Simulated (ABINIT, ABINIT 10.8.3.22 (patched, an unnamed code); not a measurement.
## RbH (Fm-3m): changed settings of a GW run in ABINIT

What do changed inputs do to GW on RbH (Fm-3m)?

Main program and level: ABINIT 10.8.3.22 (patched build); LDA and many-body steps on it, plane waves.

The database entry behind the starting cell differs from later determinations by our own check (0.1 to 0.3 % short, probably kX units), so it need not match the best structure at ambient conditions.

### 1. The starting structure

Symmetry: Fm-3m, No. 225, cubic system. The conventional cell has a = 6.037 Å, b = 6.037 Å, c = 6.037 Å, α = 90.00°, β = 90.00°, γ = 90.00°. Rb has 6 H at 3.02 Å nearest. Nearest to H lie 6 Rb at 3.02 Å. Farther neighbours are not listed.

The cell and positions come from the Crystallography Open Database and are kept as given unless a step says otherwise.

### 2. Screening, 4×4×4 mesh, 55 bands, screening to 114.3 eV

This step: ABINIT 10.8.3.22 (patched build); RPA screening on LDA, plane waves, norm-conserving pseudopotentials.

The RPA dielectric matrix is built and inverted for each q.

run.abi reads:

```
acell 3*1.0 Angstrom
rprim 
  -0.000000000000 3.018500000000 3.018500000000
  3.018500000000 -0.000000000000 3.018500000000
  3.018500000000 3.018500000000 0.000000000000
ntypat 2
znucl 37 1
natom 2
typat 1 2
xred 
  0.000000000000 0.000000000000 0.000000000000
  0.500000000000 0.500000000000 0.500000000000
pp_dirpath "pseudos"
pseudos "Rb.upf, H.upf"
ecut 31
ngkpt 4 4 4
nshiftk 1
shiftk 0 0 0
kptopt 1
chksymbreak 0
istwfk *1
occopt 1
irdwfk 1
optdriver 3
nband 55
ecuteps 4.2
inclvkb 2
awtr 1
symchi 1
indata_prefix "in"
outdata_prefix "out"
tmpdata_prefix "tmp"
```

Run with:

```console
abinit run.abi > log
```

The program printed:

```text
.Version 10.8.3.22 of ABINIT. v10.8.2 released Aug 2026.

 Symmetries : space group Fm -3 m (#225); Bravais cF (face-center cubic)
[... echo of the input left out ...]
== DATASET  1 ==================================================================
-   mpi_nproc: 1, omp_nthreads: -1 (-1 if OMP is not activated)

--- !DatasetInfo
iteration_state: {dtset: 1, }
dimensions: {natom: 2, nkpt: 8, mband: 55, nsppol: 1, nspinor: 1, nspden: 1, mpw: 3119, }
cutoff_energies: {ecut:  31.0, pawecutdg:  -1.0, }
electrons: {nelect:   1.00000000E+01, charge:   0.00000000E+00, occopt:   1.00000000E+00, tsmear:   1.00000000E-02, }

 SCREENING: Calculation of the susceptibility and dielectric matrices

 Based on a program developped by R.W. Godby, V. Olevano, G. Onida, and L. Reining.
 Incorporated in ABINIT by V. Olevano, G.-M. Rignanese, and M. Torrent.
.Using double precision arithmetic ; gwpc =  8

[... cell and pseudopotentials left out ...]
--------------------------------------------------------------------------------

 ==== K-mesh for the wavefunctions ====
 Number of points in the irreducible wedge :     8
[... list of points left out ...]
 Together with 48 symmetry operations and time-reversal symmetry
 yields    64 points in the full Brillouin Zone.

 ==== Q-mesh for the screening function ====
 Number of points in the irreducible wedge :     8
[... list of points left out ...]
 Together with 48 symmetry operations and time-reversal symmetry
 yields    64 points in the full Brillouin Zone.

 setmesh: FFT mesh size selected  =    27x   27x   27
          total number of points  =        19683

 vcoul_init : cutoff-mode = AUXILIARY_FUNCTION
 q-points for optical limit:   1
     1)      0.000010    0.000020    0.000030

- screening: taking advantage of time-reversal symmetry
- Maximum band index for partially occupied states nbvw = 5
- Remaining bands to be divided among processors   nbcw = 50
- Number of bands treated by each node ~50

 Number of electrons calculated from density =   10.0000; Expected =   10.0000
 average of density, n =  0.026940
 r_s =    2.0694
 omega_plasma =   15.8327 [eV]

 calculating chi0 at frequencies [eV] :
  1    0.000000E+00    0.000000E+00
  2    0.000000E+00    1.583272E+01

--------------------------------------------------------------------------------
  q-point number  1        q = ( 0.000000, 0.000000, 0.000000) [r.l.u.]
--------------------------------------------------------------------------------
[... chi0 elements left out ...]
 For q-point:  0.000010 0.000020 0.000030
  dielectric constant =   2.9004
  dielectric constant without local fields =   3.3185

  Average fulfillment of the sum rule on Im[epsilon] for q-point    1 :     75.62  [%]
[... wings left out ...]
  q-point number  2        q = ( 0.250000, 0.000000, 0.000000) [r.l.u.]
--------------------------------------------------------------------------------
[... chi0 elements left out ...]
  Average fulfillment of the sum rule on Im[epsilon] for q-point    2 :     89.61  [%]

 [... 6 further q-points ...]
```

Run time: 21 s. Hardware: 1 MPI rank of Intel Xeon Platinum 8259CL at 2.50GHz (Skylake/Cascade Lake), shared host; peak memory 0.23 GiB.

This step gave:

```yaml
eps_infinity_with_local_fields_on_this_mesh_along_the_program_s_q_direction: 2.900
the_same_without_local_fields: 3.318
plasma_frequency: 15.83 eV
plane_waves_in_the_screening_matrix: 169
```

Local fields lower ε∞ by 13 %.

### 3. Base

The self-energy is evaluated for the states that the input lists, and the levels follow from it, in one-shot runs by the linearised quasiparticle equation.

This step: G0W0 on LDA, plane waves, norm-conserving pseudopotentials.

Changes to run.abi since step 2:

```diff
@@ -23,8 +23,17 @@
 irdwfk 1
-optdriver 3
+optdriver 4
 nband 55
+gwcalctyp 0
+ecutsigx 31
+symsigma 1
+nkptgw 2
+kptgw 
+  0.5000000000 0.0000000000 0.0000000000
+  0.0000000000 0.0000000000 0.0000000000
+bdgw 
+  3 8
+  2 9
 ecuteps 4.2
-inclvkb 2
-awtr 1
-symchi 1
+irdscr 1
+ppmodel 1
 indata_prefix "in"
```

Run with:

```console
abinit run.abi > log
```

The program printed:

```text
.Version 10.8.3.22 of ABINIT. v10.8.2 released Aug 2026.

 Symmetries : space group Fm -3 m (#225); Bravais cF (face-center cubic)
[... echo of the input left out ...]
== DATASET  1 ==================================================================
-   mpi_nproc: 1, omp_nthreads: -1 (-1 if OMP is not activated)

--- !DatasetInfo
iteration_state: {dtset: 1, }
dimensions: {natom: 2, nkpt: 8, mband: 55, nsppol: 1, nspinor: 1, nspden: 1, mpw: 3119, }
cutoff_energies: {ecut:  31.0, pawecutdg:  -1.0, }
electrons: {nelect:   1.00000000E+01, charge:   0.00000000E+00, occopt:   1.00000000E+00, tsmear:   1.00000000E-02, }

 SIGMA: Calculation of the GW corrections

 Based on a program developped by R.W. Godby, V. Olevano, G. Onida, and L. Reining.
 Incorporated in ABINIT by V. Olevano, G.-M. Rignanese, and M. Torrent.
.Using double precision arithmetic ; gwpc =  8

[... cell and pseudopotentials left out ...]
--------------------------------------------------------------------------------

 ==== K-mesh for the wavefunctions ====
 Number of points in the irreducible wedge :     8
[... list of points left out ...]
 Together with 48 symmetry operations and time-reversal symmetry
 yields    64 points in the full Brillouin Zone.

 ==== Q-mesh for screening function ====
 Number of points in the irreducible wedge :     8
[... list of points left out ...]
 Together with 48 symmetry operations and time-reversal symmetry
 yields    64 points in the full Brillouin Zone.

 vcoul_init : cutoff-mode = AUXILIARY_FUNCTION
 q-points for optical limit:   1
     1)      0.000010    0.000020    0.000030
 setmesh: FFT mesh size selected  =    45x   45x   45
          total number of points  =        91125

 Number of electrons calculated from density =   10.0000; Expected =   10.0000
 average of density, n =  0.026940
 r_s =    2.0694
 omega_plasma =   15.8327 [eV]

 === KS Band Gaps ===
  >>>> For spin  1
   Minimum direct gap =   2.5356 [eV], located at k-point      :   0.5000  0.0000  0.0000
   Fundamental gap    =   2.5356 [eV], Top of valence bands at :   0.5000  0.0000  0.0000
                                       Bottom of conduction at :   0.5000  0.0000  0.0000
 SIGMA fundamental parameters:
 PLASMON POLE MODEL  1
 number of plane-waves for SigmaX                 3119
 number of plane-waves for SigmaC and W            169
 number of plane-waves for wavefunctions          3119
 number of bands                                    55
 number of independent spin polarizations            1
 number of spinorial components                      1
 number of k-points in IBZ                           8
 number of q-points in IBZ                           8
 number of symmetry operations                      48
 number of k-points in BZ                           64
 number of q-points in BZ                           64
 number of frequencies for dSigma/dE                 9
 frequency step for dSigma/dE [eV]                0.25
 number of omega for Sigma on real axis              0
 max omega for Sigma on real axis  [eV]           0.00
 zcut for avoiding poles [eV]                     0.10

 EPSILON^-1 parameters (SCR file):
 dimension of the eps^-1 matrix on file            169
 dimension of the eps^-1 matrix used               169
 number of plane-waves for wavefunctions          3119
 number of bands                                    55
 number of q-points in IBZ                           8
 number of frequencies                               2
 number of real frequencies                          1
 number of imag frequencies                          1

 matrix elements of self-energy operator (all in [eV])

 Perturbative Calculation

--- !SelfEnergy_ee
iteration_state: {dtset: 1, }
kpoint     : [   0.500,    0.000,    0.000, ]
spin       : 1
KS_gap     :    2.536
QP_gap     :    5.019
Delta_QP_KS:    2.483
data: !SigmaeeData |
     Band     E0 <VxcDFT>   SigX SigC(E0)      Z dSigC/dE  Sig(E)    E-E0       E
        3 -10.629 -15.147 -20.890   3.068   0.777  -0.286 -17.227  -2.080 -12.709
        4 -10.629 -15.147 -20.890   3.068   0.777  -0.286 -17.227  -2.080 -12.709
        5  -0.550 -10.050 -13.445   1.529   0.782  -0.279 -11.508  -1.458  -2.008
        6   1.985  -6.866  -2.799  -2.840   0.836  -0.196  -5.841   1.025   3.010
        7   5.472  -8.410  -3.519  -3.074   0.827  -0.209  -6.907   1.503   6.976
        8   5.472  -8.410  -3.519  -3.074   0.827  -0.209  -6.907   1.503   6.976

--- !SelfEnergy_ee
iteration_state: {dtset: 1, }
kpoint     : [   0.000,    0.000,    0.000, ]
spin       : 1
KS_gap     :    8.543
QP_gap     :   10.953
Delta_QP_KS:    2.410
data: !SigmaeeData |
     Band     E0 <VxcDFT>   SigX SigC(E0)      Z dSigC/dE  Sig(E)    E-E0       E
[...]
7   6.044  -8.470  -3.307  -3.236   0.822  -0.216  -6.885   1.585   7.629
        8   6.044  -8.470  -3.307  -3.236   0.822  -0.216  -6.885   1.585   7.629
        9   6.044  -8.470  -3.307  -3.236   0.822  -0.216  -6.885   1.585   7.629

== END DATASET(S) ==============================================================
================================================================================

 -outvars: echo values of variables after computation  --------
           etotal      0.0000000000E+00
            nband          55
             nkpt           8
          spgroup         225
 [... the other variables as echoed above ...]

 Calculation completed.
```

Run time: 18 s. Hardware: 1 MPI rank; peak memory 0.25 GiB.

Numbers from this step:

- G0W0 gap on the points computed: 5.018 eV
- starting gap on the mesh: 2.536 eV
- k of the valence top: 0.5, 0, 0
- k of the conduction bottom: 0.5, 0, 0
- Z at the valence top: 0.782
- Z at the conduction bottom: 0.836
- least direct G0W0 gap on the computed points: 5.018 eV

The gap on the mesh goes from 2.54 eV to 5.02 eV, a correction of +2.48 eV.

### 4. Broadening of the poles

Changes to run.abi since step 3:

```diff
@@ -38,2 +38,3 @@
 ppmodel 1
+zcut 0.01 eV
 indata_prefix "in"
```

Run with:

```console
abinit run.abi > log
```

The program printed:

```text
.Version 10.8.3.22 of ABINIT. v10.8.2 released Aug 2026.

 Symmetries : space group Fm -3 m (#225); Bravais cF (face-center cubic)
[... echo of the input left out ...]
== DATASET  1 ==================================================================
-   mpi_nproc: 1, omp_nthreads: -1 (-1 if OMP is not activated)

--- !DatasetInfo
iteration_state: {dtset: 1, }
dimensions: {natom: 2, nkpt: 8, mband: 55, nsppol: 1, nspinor: 1, nspden: 1, mpw: 3119, }
cutoff_energies: {ecut:  31.0, pawecutdg:  -1.0, }
electrons: {nelect:   1.00000000E+01, charge:   0.00000000E+00, occopt:   1.00000000E+00, tsmear:   1.00000000E-02, }

 SIGMA: Calculation of the GW corrections

 Based on a program developped by R.W. Godby, V. Olevano, G. Onida, and L. Reining.
 Incorporated in ABINIT by V. Olevano, G.-M. Rignanese, and M. Torrent.
.Using double precision arithmetic ; gwpc =  8

[... cell and pseudopotentials left out ...]
--------------------------------------------------------------------------------

 ==== K-mesh for the wavefunctions ====
 Number of points in the irreducible wedge :     8
[... list of points left out ...]
 Together with 48 symmetry operations and time-reversal symmetry
 yields    64 points in the full Brillouin Zone.

 ==== Q-mesh for screening function ====
 Number of points in the irreducible wedge :     8
[... list of points left out ...]
 Together with 48 symmetry operations and time-reversal symmetry
 yields    64 points in the full Brillouin Zone.

 vcoul_init : cutoff-mode = AUXILIARY_FUNCTION
 q-points for optical limit:   1
     1)      0.000010    0.000020    0.000030
 setmesh: FFT mesh size selected  =    45x   45x   45
          total number of points  =        91125

 Number of electrons calculated from density =   10.0000; Expected =   10.0000
[...]
number of omega for Sigma on real axis              0
 max omega for Sigma on real axis  [eV]           0.00
 zcut for avoiding poles [eV]                     0.01

 EPSILON^-1 parameters (SCR file):
 dimension of the eps^-1 matrix on file            169
 dimension of the eps^-1 matrix used               169
 number of plane-waves for wavefunctions          3119
 number of bands                                    55
 number of q-points in IBZ                           8
 number of frequencies                               2
 number of real frequencies                          1
 number of imag frequencies                          1

 matrix elements of self-energy operator (all in [eV])

 Perturbative Calculation

--- !SelfEnergy_ee
iteration_state: {dtset: 1, }
kpoint     : [   0.500,    0.000,    0.000, ]
spin       : 1
KS_gap     :    2.536
QP_gap     :    5.019
Delta_QP_KS:    2.483
data: !SigmaeeData |
     Band     E0 <VxcDFT>   SigX SigC(E0)      Z dSigC/dE  Sig(E)    E-E0       E
        3 -10.629 -15.147 -20.890   3.077   0.777  -0.287 -17.219  -2.072 -12.701
        4 -10.629 -15.147 -20.890   3.077   0.777  -0.287 -17.219  -2.072 -12.701
        5  -0.550 -10.050 -13.445   1.529   0.782  -0.279 -11.508  -1.458  -2.008
[...]
--- !SelfEnergy_ee
iteration_state: {dtset: 1, }
kpoint     : [   0.000,    0.000,    0.000, ]
spin       : 1
KS_gap     :    8.543
QP_gap     :   10.954
Delta_QP_KS:    2.411
data: !SigmaeeData |
     Band     E0 <VxcDFT>   SigX SigC(E0)      Z dSigC/dE  Sig(E)    E-E0       E
[...]
8   6.044  -8.470  -3.307  -3.236   0.823  -0.216  -6.885   1.586   7.629
        9   6.044  -8.470  -3.307  -3.236   0.823  -0.216  -6.885   1.586   7.629

== END DATASET(S) ==============================================================
================================================================================

 -outvars: echo values of variables after computation  --------
           etotal      0.0000000000E+00
            nband          55
             nkpt           8
          spgroup         225
 [... the other variables as echoed above ...]

 Calculation completed.
```

Wall time 18 s (1 MPI rank); peak memory 0.25 GiB.

Numbers from this step:

* G0W0 gap on the points computed: 5.018 eV
* starting gap on the mesh: 2.536 eV
* k of the valence top: 0.5, 0, 0
* k of the conduction bottom: 0.5, 0, 0
* Z at the valence top: 0.782
* Z at the conduction bottom: 0.836
* least direct G0W0 gap on the computed points: 5.018 eV

Against G0W0 in ABINIT (4×4×4 mesh, 55 bands, screening to 114.3 eV, Godby-Needs plasmon pole), the gap moves by +0.000 eV.

### 5. The runs together

Times are wall times on 1 MPI rank of Intel Xeon Platinum 8259CL at 2.50GHz (Skylake/Cascade Lake), shared host, good to a factor of about two. A run's time includes the screening step that it read.

| run | mesh | bands | screening cutoff (eV) | DFT gap (eV) | gap on the mesh (eV) | direct (eV) | ε∞ used | time |
| --- | --- | --- | --- | --- | --- | --- | --- | --- |
| base | 4×4×4 | 55 | 114.3 | 2.536 | 5.018 | 5.018 | 2.90 | 38 s |
| broadening of the poles | 4×4×4 | 55 | 114.3 | 2.536 | 5.018 | 5.018 | 2.90 | 38 s |

### 6. Results

| Property | Result |
| --- | --- |
| base | 5.018 eV |
| broadening of the poles | 5.018 eV |
| known limits | not at the basis limit; no spin-orbit coupling |

In words: Broadening of the poles: no change against base (keys changed: zcut). Bands and cutoff are finite, so the gap is not at the basis limit. The miss can reach some tenths of an eV and take either sign; the mesh is an error of its own. In the G0W0 runs levels were corrected at 2 k points alone, so a gap called «on the mesh» is the least over those, and an edge elsewhere would be missed. The many-body steps are scalar-relativistic: spin-orbit coupling is not in them.

[Paths, hosts, dates, memory and timing lines, banners, echoed tables and standing remarks are left out of the program output.]

[Logs are printed without paths, hosts, clocks, repeated set-up lines and the standing remarks that a program may print on its own settings, such as how far it seeks lower states.]

[Runs of the session that timed out or met a known fault of the program may be left out.]

[Hosts, paths, dates, database ids (printed as entryN), source tags and the programs' standing remarks are cut or masked in the printed files.]

[G0W0 gaps are taken among the corrected bands and points alone; a level outside them can change the order at an edge.]

[Where the unnamed code stands beside ABINIT at settings called matched, ABINIT's density can come from a denser mesh and the files from another edition; pairs whose starting gaps differed by over 0.03 eV were left out, so agreement reads better than it is.]
